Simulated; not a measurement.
# BaLiF3 (Pm-3m):V_F, thermodynamic levels from a 40-atom cell, part 2 of 2

Aim: at which Fermi levels does V_F in BaLiF3 (Pm-3m) change its charge? The model is a cell of 40 host atoms with 1 F taken out.

Place-levels on PBEsol runs: charge-transition levels and formation energies with image-charge correction and potential alignment at the atomic sites; PAW set soft_1.

So far. Step 6 (place-levels, PBEsol, cutoff 460): Under PBEsol the gap is 6.60 eV, (+1/0) 5.48, (0/−1) 6.21 eV; the stage before (PBEsol) gave a gap of 6.60 eV and levels within 0.01 eV of these.

## Step 7: Levels against the band edges, PBEsol, cutoff 520

Contents of qm1.s3/input.yaml:

```yaml
crystal:
  checkpoint: "../qm1.relax.run"
  host: checkpoint
total_charge: -1
basis:
  ecutwfc: 520
  xc_grid: 2
hamiltonian:
  xc: pbesol
  pseudopotentials: { kind: paw, paw: { folder: soft_1 }, xc_functional: pbe }
kpoints:
  mp_grid: { grid: [1, 1, 1] }
scf:
  occupations: { method: fixed }
  max_iter: 60
output:
  forces: true
  eigenvalues: true
  charged_corrections:
    epsilon: 2.68
    static_epsilon: 15.74
    defect_position: [0.25, 0.5, 0.25]
checkpoint:
  write: "../qm1.s3.run"
  compress: false
  write_wavefunctions: false
  write_every: 100000
```

The job ended after 4.5 s (4 threads of Arm Neoverse V1, shared host; peak memory 0.69 GiB; 16 s of CPU time).

Contents of levels.s3.yaml:

```yaml
host:
  run: host.s3.run
states: [qm1.s3.run, q0_M1.s3.run, qp1.s3.run, qm1_M2.s3.run]
geometry_from:
  qm1.s3.run: qm1.relax.run
  q0_M1.s3.run: q0_M1.relax.run
  qp1.s3.run: qp1.relax.run
  qm1_M2.s3.run: qm1_M2.relax.run
```

On the command line:

```console
dft place-levels levels.s3.yaml -- --threads 4 --pin off --max-ram 15073MiB
```

Numbers of over 12 decimals in the logs are rounded to 6 here.

Output:

```text
(+1/0) 5.483 eV above the valence edge, 1.114 eV under the conduction edge
(0/-1) 6.213 eV above the valence edge, 0.384 eV under the conduction edge
  edges by pbesol, gap 6.597 eV; the host is sampled to repeats of 7.92 Å
[... the lines on each state left out ...]
```

Elapsed: 0.23 s, on 4 threads.

Under PBEsol the gap is 6.60 eV, (+1/0) 5.48, (0/−1) 6.21 eV; the stage before (PBEsol) gave a gap of 6.60 eV and levels within 0.00 eV of these.

## Step 8: Placing the levels, PBEsol, cutoff 600

qm1.s4/input.yaml, as its differences from qm1.s3/input.yaml of step 7:

```diff
@@ -5,3 +5,3 @@
 basis:
-  ecutwfc: 520
+  ecutwfc: 600
   xc_grid: 2
@@ -23,3 +23,3 @@
 checkpoint:
-  write: "../qm1.s3.run"
+  write: "../qm1.s4.run"
   compress: false
```

The job ended after 5.9 s (4 threads; peak memory 0.79 GiB).

Contents of levels.s4.yaml:

```yaml
host:
  run: host.s4.run
states: [qm1.s4.run, q0_M1.s4.run, qp1.s4.run, qm1_M2.s4.run]
geometry_from:
  qm1.s4.run: qm1.relax.run
  q0_M1.s4.run: q0_M1.relax.run
  qp1.s4.run: qp1.relax.run
  qm1_M2.s4.run: qm1_M2.relax.run
```

On the command line:

```console
dft place-levels levels.s4.yaml -- --threads 4 --pin off --max-ram 15073MiB
```

Output:

```text
(+1/0) 5.482 eV above the valence edge, 1.116 eV under the conduction edge
(0/-1) 6.213 eV above the valence edge, 0.385 eV under the conduction edge
  edges by pbesol, gap 6.597 eV; the host is sampled to repeats of 7.92 Å
[... the lines on each state left out ...]
```

Elapsed: 0.23 s, on 4 threads.

Under PBEsol the gap is 6.60 eV, (+1/0) 5.48, (0/−1) 6.21 eV; the stage before (PBEsol) gave a gap of 6.60 eV and levels within 0.00 eV of these.

## Step 9: place-levels, PBEsol, cutoff 800

qm1.s5/input.yaml, as its differences from qm1.s4/input.yaml of step 8:

```diff
@@ -5,3 +5,3 @@
 basis:
-  ecutwfc: 600
+  ecutwfc: 800
   xc_grid: 2
@@ -23,3 +23,3 @@
 checkpoint:
-  write: "../qm1.s4.run"
+  write: "../qm1.s5.run"
   compress: false
```

The job ended after 8.8 s (4 threads; peak memory 1.1 GiB).

Contents of levels.s5.yaml:

```yaml
host:
  run: host.s5.run
  levels_from: { run: edges.s5.run }
states: [qm1.s5.run, q0_M1.s5.run, qp1.s5.run, qm1_M2.s5.run]
geometry_from:
  qm1.s5.run: qm1.relax.run
  q0_M1.s5.run: q0_M1.relax.run
  qp1.s5.run: qp1.relax.run
  qm1_M2.s5.run: qm1_M2.relax.run
```

On the command line:

```console
dft place-levels levels.s5.yaml -- --threads 4 --pin off --max-ram 15073MiB
```

Output:

```text
(+1/0) 5.501 eV above the valence edge, 1.116 eV under the conduction edge
(0/-1) 6.232 eV above the valence edge, 0.385 eV under the conduction edge
  edges by pbesol of host.levels_from (edges.s5.run), its mesh sampled to repeats of 27.71 Å (the valence edge -0.019 eV and the conduction edge +0.001 eV from those of the host's own run), gap 6.617 eV; the host is sampled to repeats of 7.92 Å
[... the lines on each state left out ...]
```

The job ended after 0.28 s (4 threads).

Under PBEsol the gap is 6.62 eV, (+1/0) 5.50, (0/−1) 6.23 eV; the stage before (PBEsol) gave a gap of 6.60 eV and levels within 0.02 eV of these.

## Step 10: Side by side

Levels between neighbouring charges, in eV above each run's own valence top:

|  | gap (eV) | (+1/0) | (0/−1) | CPU time a state at this stage (restarts are quicker than cold starts) |
| --- | --- | --- | --- | --- |
| PBEsol, zone centre alone | 6.60 | 5.48 | 6.21 | 18 s |
| cutoff 200 eV | 6.71 | 5.78 | 6.36 | 9.1 s |
| cutoff 380 eV | 6.60 | 5.49 | 6.21 | 20 s |
| cutoff 460 eV | 6.60 | 5.48 | 6.21 | 24 s |
| cutoff 520 eV | 6.60 | 5.48 | 6.21 | 28 s |
| cutoff 600 eV | 6.60 | 5.48 | 6.21 | 35 s |
| cutoff 800 eV | 6.62 | 5.50 | 6.23 | 56 s |

Cost of the single points in the series (mean over the states), on Arm Neoverse V1, shared host:

| setting | threads | wall time | peak memory (GiB) | SCF cycles | plane waves |
| --- | --- | --- | --- | --- | --- |
| cutoff 200 eV | 4 | 2.7 s | 0.47 | 12 | 3191 |
| cutoff 380 eV | 4 | 5.5 s | 0.76 | 11 | 8385 |
| cutoff 460 eV | 4 | 6.4 s | 0.89 | 11 | 11067 |
| cutoff 520 eV | 4 | 7.6 s | 0.99 | 11 | 13301 |
| cutoff 600 eV | 4 | 9.3 s | 1.2 | 11 | 16663 |
| cutoff 800 eV | 4 | 15 s | 1.6 | 11 | 25533 |

## Step 11: Summary of results

```
gap of the host                                                             : 6.60 eV (PBEsol)
level (plus 1/0)                                                            : 5.48 eV above the valence top
level (0/minus 1)                                                           : 6.21 eV above the valence top
lowest of the charges placed, just above the valence top (0.02 eV)          : +1
lowest of the charges placed, just below the conduction bottom (0.02 eV)    : −1
lowest formation energy at mid-gap of the charges run, elemental references : 4.06 eV
```

Of the charges placed (−1, 0 and +1), the lowest changes at 5.48 eV (+1/0) and 6.21 eV (0/−1) above the valence top, in a gap of 6.60 eV. Charges above +1 and below −1 were not placed, so these runs say nothing of levels that involve them. States placed: +1 at 0 μB; 0 at 1 μB; −1 at 0 μB and 2 μB. Other spin states or structures, where not listed, weren't placed. Against the last setting (cutoff 800 eV) the levels differ by up to 0.28 eV at cutoff 200 eV, 0.02 eV at cutoff 380 eV, 0.02 eV at cutoff 460 eV, 0.02 eV at cutoff 520 eV, 0.02 eV at cutoff 600 eV; coarse members of the series are not the defect's levels. The program doubts the alignment of potentials for at least one state, a sign that the cell is small. Keep in mind: sampling at the zone centre alone can move energies of charged and open-shell states by tenths of an eV or more in cells of this size; the images are only 7.9 Å apart; PBEsol makes the gap too small and tends to spread out bound carriers; where a gas molecule sets a chemical potential or the host's formation energy, its binding is uncorrected; spin–orbit coupling, which can matter with heavy atoms, is left out.

[Logs are printed without paths, hosts, clocks, repeated set-up lines and the standing remarks that a program may print on its own settings, such as how far it seeks lower states.]

[Hosts, paths, dates, database ids (printed as entryN), source tags and the programs' standing remarks are cut or masked in the printed files.]

[Where a table of states has a column of steps, it counts the stored structures, which are thinned; the runs took as many ionic steps or more.]

[A defect's name tells the site on which it was built; relaxed atoms can leave that site.]

[For some hosts the program warned that the k-mesh of the response run may be too coarse for force constants and the static dielectric constant; such warnings are not shown here.]
